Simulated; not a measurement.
# ZnP2O6 (C2/c): P_Zn, q = +2, part 2 of 2

Aim: the structure, spin and electronic states of P_Zn in ZnP2O6 (C2/c) with charge +2. The model is a cell of 72 host atoms with 1 Zn taken out and 1 P put in.

Plane-wave PAW DFT, PBEsol; relaxation and single points of a defect supercell at fixed charge in a uniform background.

So far: Starting point; Relaxing the atoms, PBEsol.

### Step 2. Relaxing the atoms, PBEsol (continued)

Level of this step: plane-wave PAW DFT, PBEsol; relaxation of all atoms of a defect supercell at fixed charge in a uniform background.

Relaxation path:

| step | energy less that of the first step (eV) | largest force component (eV/Å) |
| --- | --- | --- |
| 1 | 0.0000 | 6.3569 |
| 2 | -2.0212 | 4.1704 |
| 3 | -3.9787 | 1.7936 |
| 4 | -4.3718 | 0.5944 |
| 5 | -4.4024 | 0.7260 |
| 6 | -4.6228 | 0.4957 |
| 7 | -4.6568 | 1.0686 |
| 8 | -4.7117 | 0.4033 |
| 9 | -4.7341 | 0.0824 |
| 10 | -4.7356 | 0.0169 |
| 11 | -4.7356 | 0.0169 |

The atoms that moved most (Å, from the sites as typed, ahead of the random displacement, the mean shift of all atoms taken out):

| atom | dx | dy | dz | length |
| --- | --- | --- | --- | --- |
| O31 | 0.332 | -0.001 | 0.108 | 0.349 |
| O28 | -0.331 | -0.004 | -0.106 | 0.348 |
| O71 | -0.020 | 0.253 | -0.176 | 0.309 |
| O44 | -0.115 | -0.276 | -0.067 | 0.306 |
| O47 | 0.115 | -0.273 | 0.068 | 0.304 |
| O68 | 0.020 | 0.249 | 0.171 | 0.303 |
| O51 | -0.025 | 0.157 | -0.120 | 0.199 |
| O63 | -0.092 | -0.028 | -0.172 | 0.197 |

The largest force component ends at 0.0169 eV/Å, within the tolerance of 0.02 eV/Å. The energy fell by 4.74 eV, counted from the randomly displaced start.

Neighbours of P3 at the end:

| atom | distance (Å) |
| --- | --- |
| O28 | 1.662 |
| O31 | 1.663 |
| O71 | 1.852 |
| O68 | 1.863 |
| O43 | 2.320 |
| O45 | 2.323 |
| P19 | 3.083 |
| P24 | 3.090 |
| P12 | 3.132 |
| P15 | 3.134 |

### Step 3. Single point

The relaxed structure is kept and the sampling changed to a 2×2×2 shifted mesh. This run also reports how far each state near the gap is spread, and the spin density at the nuclei.

The sampling is now a 2×2×2 shifted mesh.

Contents of qp2_M1.point/input.yaml:

```yaml
crystal:
  checkpoint: "../qp2_M1.relax.run"
  host: checkpoint
total_charge: 2
basis:
  ecutwfc: 420
  xc_grid: 2
hamiltonian:
  xc: pbesol
kpoints:
  mp_grid: { grid: [2, 2, 2], shift: [0.5, 0.5, 0.5] }
magnetization:
  spin_polarized: true
  initial_magnetization: 1
  spin_locking: { lock_magnetization: hard }
scf:
  occupations: { method: fermi_dirac, width: 0.01 }
  max_iter: 80
output:
  forces: true
  eigenvalues: true
  charged_corrections:
    epsilon: [2.92, 3.0, 2.95]
    static_epsilon: [[6.07, 0.0, -0.33], [0.0, 7.97, 0.0], [-0.33, 0.0, 7.91]]
    defect_position: [0.684134, 0.565866, 0.434134]
  eigenstates: { localisation: true }
  populations: true
  efg: {}
checkpoint:
  read: "../qp2_M1.relax.run"
  write: "../qp2_M1.point.run"
  compress: false
  write_wavefunctions: false
  write_every: 100000
```

Command:

```bash
dft run input.yaml --threads 4 --pin off --max-ram 7536MiB --backend cpu --events-out ev --progress --plain --runs-dir out
```

Numbers of over 12 decimals in the logs are rounded to 6 here.

Log:

```text
[...]
crystal.checkpoint: the structure is that of <dir>, a `relax` run, at its step 11: its result, under pbesol at a charge of 2 e; 72 atoms read, 0 with a starting moment; crystal.structure_sha256 for this input is
[...]
Crystal: 72 atoms, lattice volume = 823.122 Å³
Basis set: ecut = 420 eV, 16069 PW (Γ), exchange–correlation on 144×128×180 points (8 copies of the dense FFT grid, shifted against one another)
Bands: 300, of which v1, the nominal top of the filled ones, is band 228 counted from 1 (227 counted from 0)
Symmetry: 1 space group operations
[...]
k-points: 4 of 8 (time reversal used)
[...]
Starting moments: Σ|m| = 1 μB on 72 of 72 sites; this step starts from the density that it was given
[...]
SCF iter   6: F=-62504.504881 eV  HF=-62504.504881 eV  |F-HF|=2.96e-9  |Δ(HF+E_count)|=   1.98e-8  Δρ=6.66e-7 (↑6.41e-7 ↓6.66e-7)  dr2=1.39e-8  dr2_m=2.25e-10  M=1.000 μB ∫|m|=1.046 μB  ethr=1.94e-11  ⟨swp⟩=3.8  Hψ=5959  notcnv=0
SCF 1 converged in 6 iterations: F = -62504.504881 eV  dr2 = 1.39e-8
[...]
SCF converged after 6 iterations
Stability checked in part: among states of this total moment the steps that led to this state did not find it unstable. No probe was made; neither looks for a lower state of another moment (fixed_total_moment; see scf.lower_state_search)
Magnetization: 1.0000 μB (228.0000 up, 227.0000 down)
Absolute magnetization: 1.0493 μB (∫|ρ↑−ρ↓|, with the PAW one-centre terms)
[...]
Per-site moments (μB) at R_I (Å): [(0.000541469, 0.816758), (3.987651117348821e-6, 0.827448), (0.177861, 0.685672), [... 69 left out ...]
Free energy (F): -62504.504881 eV
[...]
Internal energy: -62504.504881 eV  (E = F + TS)
E sigma→0 (E₀):  -62504.504881 eV
Fermi energy:    6.257112 (↑ 7.722665, ↓ 5.501231) eV
[...]
--- Forces (eV/Å), atoms counted from 1 ---
  atom   1  Zn    -0.00837346    -0.00461602    -0.01485979
  atom   2  Zn     0.00126871     0.00948808     0.00716294
  atom   3  P      0.01352956     0.00604907    -0.00191361
  [... 8 atoms left out ...]
  atom  12  P     -0.00958484    -0.01149660    -0.00001928
  [... 6 atoms left out ...]
  atom  19  P     -0.00767432     0.00423108    -0.00831769
  [... 4 atoms left out ...]
  atom  24  P      0.01692622     0.00720651    -0.00227549
  [... 3 atoms left out ...]
  atom  28  O     -0.00167431     0.00240606     0.00664929
  [... 2 atoms left out ...]
  atom  31  O     -0.00832537     0.00272528    -0.00041060
  [... 11 atoms left out ...]
  atom  43  O     -0.01454490    -0.00374630     0.00699682
  [... 1 atom left out ...]
  atom  45  O      0.00560384    -0.00405117     0.00375944
  [... 22 atoms left out ...]
  atom  68  O     -0.01264409    -0.00006543     0.00238701
  [... 2 atoms left out ...]
  atom  71  O      0.01101315    -0.00716311    -0.00254289
  [... 1 atom left out ...]
  max |Σ_I F_I| component: 3.50e-5 eV/Å
--- PAW observables at the nuclei: V_zz in 10²¹ V/m², potentials from the cell's mean, atoms counted from 1 ---
  [... 4 lines on atoms farther from the defect left out ...]
  atom   3  P  V_zz =    -5.685514   η = 0.5723   by run symmetry: allowed
            electrostatic potential = -1487.500740 V   contact ρ = 15971.374709 e/Å³   contact ρ_s (e/Å³): all electrons +24.229983, valence +23.736655
  [... 16 lines on atoms farther from the defect left out ...]
  atom  12  P  V_zz =    -4.676073   η = 0.4413   by run symmetry: allowed
[...]
atom  19  P  V_zz =    -5.355265   η = 0.3248   by run symmetry: allowed
[...]
atom  24  P  V_zz =    -5.385185   η = 0.3292   by run symmetry: allowed
[...]
atom  28  O  V_zz =   +15.920019   η = 0.1518   by run symmetry: allowed
[...]
atom  31  O  V_zz =   +15.943457   η = 0.1481   by run symmetry: allowed
[...]
atom  43  O  V_zz =    +8.443701   η = 0.9349   by run symmetry: allowed
[...]
atom  45  O  V_zz =    +8.447218   η = 0.9288   by run symmetry: allowed
[...]
atom  68  O  V_zz =   +12.650172   η = 0.5145   by run symmetry: allowed
[...]
atom  71  O  V_zz =   +12.768995   η = 0.5043   by run symmetry: allowed
[...]
--- Charged-cell corrections in eV (Makov–Payne, q = +2.000 e, ε = [2.920, 3.000, 2.950] of the electrons, [[6.070, 0.000, -0.330], [0.000, 7.970, 0.000], [-0.330, 0.000, 7.910]] with the ions) ---
[...]
F Makov-Payne    = n/a  (the rows are of the electrons' constant alone; dft place-levels tells what screens the charge)
[...]
--- Band table (eV; the first three rows and the last of 8) ---
[...]
[... further k-points left out ...]
--- Löwdin populations: 72 sites ---
  site symbol       q [e]    m [muB]
     0     Zn     10.4719     0.0006
     1     Zn     10.4744    -0.0000
     2      P      3.3203     0.4786
  [... 8 atoms left out ...]
    11      P      2.8191     0.0104
  [... 6 atoms left out ...]
    18      P      2.8163     0.0108
  [... 4 atoms left out ...]
    23      P      2.8168     0.0109
  [... 3 atoms left out ...]
    27      O      6.6870     0.0184
  [... 2 atoms left out ...]
    30      O      6.6870     0.0185
  [... 11 atoms left out ...]
    42      O      6.8058     0.0599
  [... 1 atom left out ...]
    44      O      6.8063     0.0592
  [... 22 atoms left out ...]
    67      O      6.7059     0.1007
  [... 2 atoms left out ...]
    70      O      6.7043     0.0983
  [... 1 atom left out ...]
  spilling = 0.015510 (of n_electrons = 455.000000)
```

Run time: 3.1 min. Hardware: 4 threads of Arm Neoverse V1, shared host; peak memory 4.9 GiB.

Under PBEsol at a 2×2×2 shifted mesh the largest force component on this structure is 0.02 eV/Å.

From eigenstates.tsv, first k-point; energies on the run's zero. The participation number counts the atoms that a state is spread over, of 72; bands count from 0.

| spin | band | energy (eV) | occupation | participation | largest share on | share |
| --- | --- | --- | --- | --- | --- | --- |
| down | 221 | 4.134 | 1.00 | 24.2 | O37 | 0.14 |
| down | 222 | 4.150 | 1.00 | 31.4 | O34 | 0.08 |
| down | 223 | 4.245 | 1.00 | 28.3 | O25 | 0.08 |
| down | 224 | 4.305 | 1.00 | 26.7 | O34 | 0.08 |
| down | 225 | 4.330 | 1.00 | 26.5 | O37 | 0.09 |
| down | 226 | 4.387 | 1.00 | 25.2 | O70 | 0.09 |
| down | 227 | 6.621 | 0.00 | 6.2 | P3 | 0.35 |
| down | 228 | 9.615 | 0.00 | 62.8 | Zn4 | 0.04 |
| down | 229 | 10.102 | 0.00 | 13.3 | P3 | 0.23 |
| down | 230 | 10.621 | 0.00 | 39.9 | P3 | 0.07 |
| down | 231 | 10.692 | 0.00 | 42.1 | P3 | 0.07 |
| up | 222 | 4.146 | 1.00 | 30.9 | O34 | 0.09 |
| up | 223 | 4.240 | 1.00 | 27.6 | O25 | 0.08 |
| up | 224 | 4.303 | 1.00 | 26.5 | O34 | 0.08 |
| up | 225 | 4.328 | 1.00 | 26.4 | O37 | 0.08 |
| up | 226 | 4.384 | 1.00 | 25.2 | O70 | 0.09 |
| up | 227 | 5.879 | 1.00 | 6.6 | P3 | 0.33 |
| up | 228 | 9.575 | 0.00 | 62.0 | Zn4 | 0.04 |
| up | 229 | 9.782 | 0.00 | 9.4 | P3 | 0.29 |
| up | 230 | 10.533 | 0.00 | 23.5 | P3 | 0.15 |
| up | 231 | 10.599 | 0.00 | 23.7 | P3 | 0.15 |
| up | 232 | 10.709 | 0.00 | 36.9 | Zn1 | 0.10 |

Under PBEsol at the first k-point of a 2×2×2 shifted mesh, the highest filled state is spin up, spread over 7 of 72 atoms, and the lowest empty one, 0.74 eV above it, is spin down, spread over 6 of 72 atoms.

Valence electrons by atom (Löwdin), nearest atoms first, with the excess over far atoms of the same element, which can also hold differences between inequivalent host sites (the log counts sites from 0):

| atom | distance from the centre (Å) | electrons | excess |
| --- | --- | --- | --- |
| P3 | 0.17 | 3.320 | 0.501 |
| O28 | 1.78 | 6.687 | -0.142 |
| O31 | 1.78 | 6.687 | -0.142 |
| O68 | 1.84 | 6.706 | -0.123 |
| O71 | 1.84 | 6.704 | -0.124 |
| O45 | 2.19 | 6.806 | -0.022 |
| O43 | 2.19 | 6.806 | -0.023 |
| P24 | 3.07 | 2.817 | -0.003 |

The largest moments in the atoms' spheres: P3 0.18, O68 0.09, O71 0.09, O43 0.05, O45 0.05, O31 0.03 μB.

Contact couplings A = (2/3) μ0 ge μB gN μN ρs / (2S h), for each element's most abundant magnetic isotope:

| atom | isotope | distance from the centre (Å) | contact spin density (e/Å³) | A (MHz) |
| --- | --- | --- | --- | --- |
| P3 | 31P | 0.17 | 24.2 | 6502.8 |
| O68 | 17O | 1.84 | 1.42 | -128.0 |
| O71 | 17O | 1.84 | 1.41 | -126.3 |
| P15 | 31P | 3.27 | 0.413 | 110.9 |
| P12 | 31P | 3.27 | 0.412 | 110.7 |
| P24 | 31P | 3.07 | 0.317 | 85.0 |
| P19 | 31P | 3.07 | 0.315 | 84.5 |
| O31 | 17O | 1.78 | 0.901 | -80.9 |
| O28 | 17O | 1.78 | 0.898 | -80.7 |
| O43 | 17O | 2.19 | 0.844 | -75.8 |

### Step 4. What came out

```
charge                                                                 : +2
total moment                                                           : 1.00 μB, locked in the input
energy gained in the first finished relaxation of this state as set up : 4.74 eV, from the randomly displaced start
largest displacement from the ideal sites                              : 0.35 Å
neighbours of P3                                                       : O 1.66, O 1.66, O 1.85, O 1.86, O 2.32, O 2.32 Å
move of P3 off its site                                                : 0.17 Å
highest filled state at the first k-point                              : spin up, spread over 7 of 72 atoms
lowest empty state at the first k-point                                : 0.74 eV above it, spin down, spread over 6 of 72 atoms
largest contact hyperfine coupling                                     : 6503 MHz (31P, P3)
```

In words: At charge +2 the cell relaxes by 4.74 eV from its start (a figure that depends in part on that start) in its first finished relaxation; after the last one (PBEsol) atoms stand up to 0.35 Å from the ideal sites; at the first k-point the highest filled state is spread over 7 of 72 atoms and the lowest empty one lies 0.74 eV above it. The energy fell by 4.736 eV from the randomly displaced start; against the sites as typed, O31 ends farthest off, by 0.35 Å, once the mean shift is taken out. Limits: PBEsol makes the gap too small and tends to spread out bound carriers.

[Logs are printed without paths, hosts, clocks, repeated set-up lines and the standing remarks that a program may print on its own settings, such as how far it seeks lower states.]

[Hosts, paths, dates, database ids (printed as entryN), source tags and the programs' standing remarks are cut or masked in the printed files.]

[A defect's name tells the site on which it was built; relaxed atoms can leave that site.]

[For some hosts the program warned that the k-mesh of the response run may be too coarse for force constants and the static dielectric constant; such warnings are not shown here.]
